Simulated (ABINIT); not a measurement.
# RbHO (P2_1/m): G0W0 with ABINIT, start to end, part 3 of 3

Wanted: ground state, empty states, screening and self-energy for RbHO (P2_1/m).

ABINIT 10.8.3; LDA and many-body steps on it, plane waves. Known limits of the many-body steps: not at the basis limit; no spin-orbit coupling; coarse k mesh.

So far. Step 3 (Bands along the symmetry lines): The gap is 3.002 eV, as in the run before at this level. Step 4 (Empty states on the mesh, 2×2×2 mesh, 90 bands): On this mesh the gap is 3.002 eV.

## Step 5: Screening, 2×2×2 mesh, 82 bands, screening to 106.1 eV

The RPA dielectric matrix is built and inverted for each q.

This step: RPA screening on LDA, plane waves, norm-conserving pseudopotentials.

File run.abi:

```
acell 3*1.0 Angstrom
rprim 
  4.172359117500 0.000000000000 0.000000000000
  0.000000000000 4.156202050000 0.000000000000
  -1.455681873500 0.000000000000 5.771725941300
ntypat 3
znucl 37 1 8
natom 6
typat 1 1 2 2 3 3
xred 
  0.173336760000 0.250000000000 0.288281310000
  0.826663240000 0.750000000000 0.711718690000
  0.477848900000 0.250000000000 0.922349690000
  0.522151100000 0.750000000000 0.077650310000
  0.329041530000 0.250000000000 0.769892590000
  0.670958470000 0.750000000000 0.230107410000
pp_dirpath "pseudos"
pseudos "Rb.upf, H.upf, O.upf"
ecut 36
ngkpt 2 2 2
nshiftk 1
shiftk 0 0 0
kptopt 1
chksymbreak 0
istwfk *1
occopt 1
irdwfk 1
optdriver 3
nband 82
ecuteps 3.9
inclvkb 2
awtr 1
symchi 1
indata_prefix "in"
outdata_prefix "out"
tmpdata_prefix "tmp"
```

On the command line:

```
$ OMP_NUM_THREADS=1 mpirun -n 4 abinit run.abi > log
```

Numbers of over 12 decimals in the logs are rounded to 6 here.

Output:

```text
.Version 10.8.3 of ABINIT. v10.8.2 released Aug 2026.

 Symmetries : space group P2_1/m (# 11); Bravais mP (primitive monocl.)
[... echo of the input left out ...]
== DATASET  1 ==================================================================
-   mpi_nproc: 4, omp_nthreads: 1 (-1 if OMP is not activated)

--- !DatasetInfo
iteration_state: {dtset: 1, }
dimensions: {natom: 6, nkpt: 8, mband: 82, nsppol: 1, nspinor: 1, nspden: 1, mpw: 7000, }
cutoff_energies: {ecut:  36.0, pawecutdg:  -1.0, }
electrons: {nelect:   3.20000000E+01, charge:   0.00000000E+00, occopt:   1.00000000E+00, tsmear:   1.00000000E-02, }

 SCREENING: Calculation of the susceptibility and dielectric matrices

 Based on a program developped by R.W. Godby, V. Olevano, G. Onida, and L. Reining.
 Incorporated in ABINIT by V. Olevano, G.-M. Rignanese, and M. Torrent.
.Using double precision arithmetic ; gwpc =  8

[... cell and pseudopotentials left out ...]
--------------------------------------------------------------------------------

 ==== K-mesh for the wavefunctions ====
 Number of points in the irreducible wedge :     8
[... list of points left out ...]
 Together with  4 symmetry operations and time-reversal symmetry
 yields     8 points in the full Brillouin Zone.

 ==== Q-mesh for the screening function ====
 Number of points in the irreducible wedge :     8
[... list of points left out ...]
 Together with  4 symmetry operations and time-reversal symmetry
 yields     8 points in the full Brillouin Zone.

 setmesh: FFT mesh size selected  =    27x   30x   40
          total number of points  =        32400

 vcoul_init : cutoff-mode = AUXILIARY_FUNCTION
 q-points for optical limit:   1
     1)      0.000010    0.000020    0.000030

- screening: taking advantage of time-reversal symmetry
- Maximum band index for partially occupied states nbvw = 16
- Remaining bands to be divided among processors   nbcw = 66
- Number of bands treated by each node ~16

 Number of electrons calculated from density =   32.0000; Expected =   32.0000
 average of density, n =  0.047377
 r_s =    1.7144
 omega_plasma =   20.9962 [eV]

 calculating chi0 at frequencies [eV] :
  1    0.000000E+00    0.000000E+00
  2    0.000000E+00    2.099618E+01

--------------------------------------------------------------------------------
  q-point number  1        q = ( 0.000000, 0.000000, 0.000000) [r.l.u.]
--------------------------------------------------------------------------------
[... chi0 elements left out ...]
 For q-point:  0.000010 0.000020 0.000030
  dielectric constant =   2.5341
  dielectric constant without local fields =   2.8671

  Average fulfillment of the sum rule on Im[epsilon] for q-point    1 :     56.62  [%]
[... wings left out ...]
  q-point number  2        q = ( 0.500000, 0.000000, 0.000000) [r.l.u.]
--------------------------------------------------------------------------------
[... chi0 elements left out ...]
  Average fulfillment of the sum rule on Im[epsilon] for q-point    2 :     63.56  [%]

 [... 6 further q-points ...]
```

The job ended after 22 s (4 MPI ranks of Arm Neoverse V1, shared host; peak memory 1 GiB; 86 s of CPU time).

This step gave:

```
ε∞ with local fields, on this mesh, along the program's q direction : 2.534
the same without local fields                                       : 2.867
plasma frequency                                                    : 21.00 eV
plane waves in the screening matrix                                 : 255
```

Local fields lower ε∞ by 12 %. On a Γ-centred mesh this coarse the value itself is usually too large, while a short band sum pulls it down.

## Step 6: Self-energy, 2×2×2 mesh, 82 bands, screening to 106.1 eV

The self-energy is evaluated for the states that the input lists, and the levels follow from it, in one-shot runs by the linearised quasiparticle equation.

This step: G0W0 on LDA, plane waves, norm-conserving pseudopotentials.

run.abi, as its differences from that of step 5:

```diff
@@ -27,8 +27,17 @@
 irdwfk 1
-optdriver 3
+optdriver 4
 nband 82
+gwcalctyp 0
+ecutsigx 36
+symsigma 1
+nkptgw 2
+kptgw 
+  0.0000000000 0.0000000000 0.5000000000
+  0.0000000000 0.0000000000 0.0000000000
+bdgw 
+  15 18
+  15 18
 ecuteps 3.9
-inclvkb 2
-awtr 1
-symchi 1
+irdscr 1
+ppmodel 1
 indata_prefix "in"
```

Output:

```text
.Version 10.8.3 of ABINIT. v10.8.2 released Aug 2026.

 Symmetries : space group P2_1/m (# 11); Bravais mP (primitive monocl.)
[... echo of the input left out ...]
== DATASET  1 ==================================================================
-   mpi_nproc: 4, omp_nthreads: 1 (-1 if OMP is not activated)

--- !DatasetInfo
iteration_state: {dtset: 1, }
dimensions: {natom: 6, nkpt: 8, mband: 82, nsppol: 1, nspinor: 1, nspden: 1, mpw: 7000, }
cutoff_energies: {ecut:  36.0, pawecutdg:  -1.0, }
electrons: {nelect:   3.20000000E+01, charge:   0.00000000E+00, occopt:   1.00000000E+00, tsmear:   1.00000000E-02, }

 SIGMA: Calculation of the GW corrections

 Based on a program developped by R.W. Godby, V. Olevano, G. Onida, and L. Reining.
 Incorporated in ABINIT by V. Olevano, G.-M. Rignanese, and M. Torrent.
.Using double precision arithmetic ; gwpc =  8

[... cell and pseudopotentials left out ...]
--------------------------------------------------------------------------------

 ==== K-mesh for the wavefunctions ====
 Number of points in the irreducible wedge :     8
[... list of points left out ...]
 Together with  4 symmetry operations and time-reversal symmetry
 yields     8 points in the full Brillouin Zone.

 ==== Q-mesh for screening function ====
 Number of points in the irreducible wedge :     8
[... list of points left out ...]
 Together with  4 symmetry operations and time-reversal symmetry
 yields     8 points in the full Brillouin Zone.

 vcoul_init : cutoff-mode = AUXILIARY_FUNCTION
 q-points for optical limit:   1
     1)      0.000010    0.000020    0.000030
 setmesh: FFT mesh size selected  =    45x   48x   64
          total number of points  =       138240

 Number of electrons calculated from density =   32.0000; Expected =   32.0000
 average of density, n =  0.047377
 r_s =    1.7144
 omega_plasma =   20.9962 [eV]

 === KS Band Gaps ===
  >>>> For spin  1
   Minimum direct gap =   3.0625 [eV], located at k-point      :   0.0000  0.0000  0.0000
   Fundamental gap    =   3.0020 [eV], Top of valence bands at :   0.0000  0.0000  0.5000
                                       Bottom of conduction at :   0.0000  0.0000  0.0000
 SIGMA fundamental parameters:
 PLASMON POLE MODEL  1
 number of plane-waves for SigmaX                 6961
 number of plane-waves for SigmaC and W            255
 number of plane-waves for wavefunctions          6961
 number of bands                                    82
 number of independent spin polarizations            1
 number of spinorial components                      1
 number of k-points in IBZ                           8
 number of q-points in IBZ                           8
 number of symmetry operations                       4
 number of k-points in BZ                            8
 number of q-points in BZ                            8
 number of frequencies for dSigma/dE                 9
 frequency step for dSigma/dE [eV]                0.25
 number of omega for Sigma on real axis              0
 max omega for Sigma on real axis  [eV]           0.00
 zcut for avoiding poles [eV]                     0.10

 EPSILON^-1 parameters (SCR file):
 dimension of the eps^-1 matrix on file            255
 dimension of the eps^-1 matrix used               255
 number of plane-waves for wavefunctions          6961
 number of bands                                    82
 number of q-points in IBZ                           8
 number of frequencies                               2
 number of real frequencies                          1
 number of imag frequencies                          1

 matrix elements of self-energy operator (all in [eV])

 Perturbative Calculation

--- !SelfEnergy_ee
iteration_state: {dtset: 1, }
kpoint     : [   0.000,    0.000,    0.500, ]
spin       : 1
KS_gap     :    4.617
QP_gap     :    7.333
Delta_QP_KS:    2.717
data: !SigmaeeData |
     Band     E0 <VxcDFT>   SigX SigC(E0)      Z dSigC/dE  Sig(E)    E-E0       E
       15  -0.578 -18.068 -23.570   4.341   0.791  -0.264 -18.987  -0.919  -1.497
       16  -0.263 -18.622 -24.108   4.412   0.791  -0.265 -19.470  -0.848  -1.111
       17   4.354 -10.428  -5.469  -2.788   0.861  -0.162  -8.560   1.868   6.222
       18   4.969  -9.196  -4.462  -2.766   0.869  -0.150  -7.485   1.711   6.680

--- !SelfEnergy_ee
iteration_state: {dtset: 1, }
kpoint     : [   0.000,    0.000,    0.000, ]
spin       : 1
KS_gap     :    3.063
QP_gap     :    5.561
Delta_QP_KS:    2.498
data: !SigmaeeData |
     Band     E0 <VxcDFT>   SigX SigC(E0)      Z dSigC/dE  Sig(E)    E-E0       E
       15  -0.412 -18.370 -23.854   4.349   0.792  -0.263 -19.269  -0.899  -1.311
       16  -0.323 -18.542 -24.059   4.433   0.790  -0.266 -19.398  -0.857  -1.180
       17   2.739  -9.012  -4.345  -2.783   0.871  -0.148  -7.370   1.642   4.381
       18   4.797  -8.030  -3.254  -2.733   0.877  -0.140  -6.238   1.792   6.589

== END DATASET(S) ==============================================================
================================================================================

 -outvars: echo values of variables after computation  --------
           etotal      0.0000000000E+00
            nband          82
             nkpt           8
          spgroup          11
 [... the other variables as echoed above ...]

 Calculation completed.
```

It took 7.9 s on 4 MPI ranks; peak memory 0.83 GiB.

Numbers from this step:

| Item | Value |
| --- | --- |
| G0W0 gap on the points computed | 5.492 eV |
| starting gap on the mesh | 3.002 eV |
| k of the valence top | 0, 0, 0.5 |
| k of the conduction bottom | 0, 0, 0 |
| Z at the valence top | 0.791 |
| Z at the conduction bottom | 0.871 |
| least direct G0W0 gap on the computed points | 5.561 eV |

The gap on the mesh goes from 3.00 eV to 5.49 eV, a correction of +2.49 eV.

Limits: finite bands, cutoff and mesh; no spin-orbit coupling; coarse k mesh. v1 is the top filled band, c1 the lowest empty one. Levels before and after the correction, in eV, zero at the valence-band top of each column:

|  | conduction bottom | valence top |
| --- | --- | --- |
| Kohn-Sham | 3.00 | 0.00 |
| G0W0 | 5.49 | 0.00 |

|  | level | energy (eV) |
| --- | --- | --- |
| Kohn-Sham | (0 0 0.5) v2 | -0.315 |
| Kohn-Sham | (0 0 0.5) v1 | 0.000 |
| Kohn-Sham | (0 0 0.5) c1 | 4.617 |
| Kohn-Sham | (0 0 0.5) c2 | 5.231 |
| Kohn-Sham | Γ v2 | -0.150 |
| Kohn-Sham | Γ v1 | -0.060 |
| Kohn-Sham | Γ c1 | 3.002 |
| Kohn-Sham | Γ c2 | 5.060 |
| G0W0 | (0 0 0.5) v2 | -0.386 |
| G0W0 | (0 0 0.5) v1 | 0.000 |
| G0W0 | (0 0 0.5) c1 | 7.333 |
| G0W0 | (0 0 0.5) c2 | 7.791 |
| G0W0 | Γ v2 | -0.200 |
| G0W0 | Γ v1 | -0.069 |
| G0W0 | Γ c1 | 5.492 |
| G0W0 | Γ c2 | 7.700 |

## Step 7: Where the time went

Times are wall times on 4 MPI ranks of Arm Neoverse V1, shared host, good to a factor of about two.

| step | time | share | memory (GiB) |
| --- | --- | --- | --- |
| ground state | 1.8 min | 45 % | 0.48 |
| bands along the symmetry lines | 66 s | 27 % | 0.48 |
| empty states on the mesh | 41 s | 16 % | 0.38 |
| screening | 22 s | 9 % | 1.0 |
| self-energy | 7.9 s | 3 % | 0.83 |

## Step 8: Outcome

* LDA gap: 3.00 eV, indirect
* G0W0 gap on the mesh: 5.49 eV
* GW settings: 2×2×2 mesh, 82 bands, screening to 106.1 eV, Godby-Needs plasmon pole
* known limits: not at the basis limit; no spin-orbit coupling; coarse k mesh

**Reading.** G0W0 moves the gap on the mesh from 3.00 eV to 5.49 eV (+2.49 eV), with Z of 0.79 and 0.87 at the edges. Local fields lower the RPA ε∞ on this mesh from 2.87 to 2.53; a Γ-centred mesh this coarse tends to raise both, most where the direct gap is narrow, while a short band sum lowers them. Only 2 of the mesh's irreducible points were corrected, so a valley elsewhere could overtake. The dearest step here is «ground state». Bands and cutoff are finite, so the gap is not at the basis limit. The miss can reach some tenths of an eV and take either sign; the mesh is an error of its own. In the G0W0 run levels were corrected at 2 k points alone, so a gap called «on the mesh» is the least over those, and an edge elsewhere would be missed. The 2×2×2 mesh is coarse for this cell, which bears on the long-range parts of exchange and screening. The many-body steps are scalar-relativistic: spin-orbit coupling is not in them.

[Paths, hosts, dates, memory and timing lines, banners, echoed tables and standing remarks are left out of the program output.]

[Logs are printed without paths, hosts, clocks, repeated set-up lines and the standing remarks that a program may print on its own settings, such as how far it seeks lower states.]

[Runs of the session that timed out or met a known fault of the program may be left out.]

[Hosts, paths, dates, database ids (printed as entryN), source tags and the programs' standing remarks are cut or masked in the printed files.]

[G0W0 gaps are taken among the corrected bands and points alone; a level outside them can change the order at an edge.]

[Where the unnamed code stands beside ABINIT at settings called matched, ABINIT's density can come from a denser mesh and the files from another edition; pairs whose starting gaps differed by over 0.03 eV were left out, so agreement reads better than it is.]
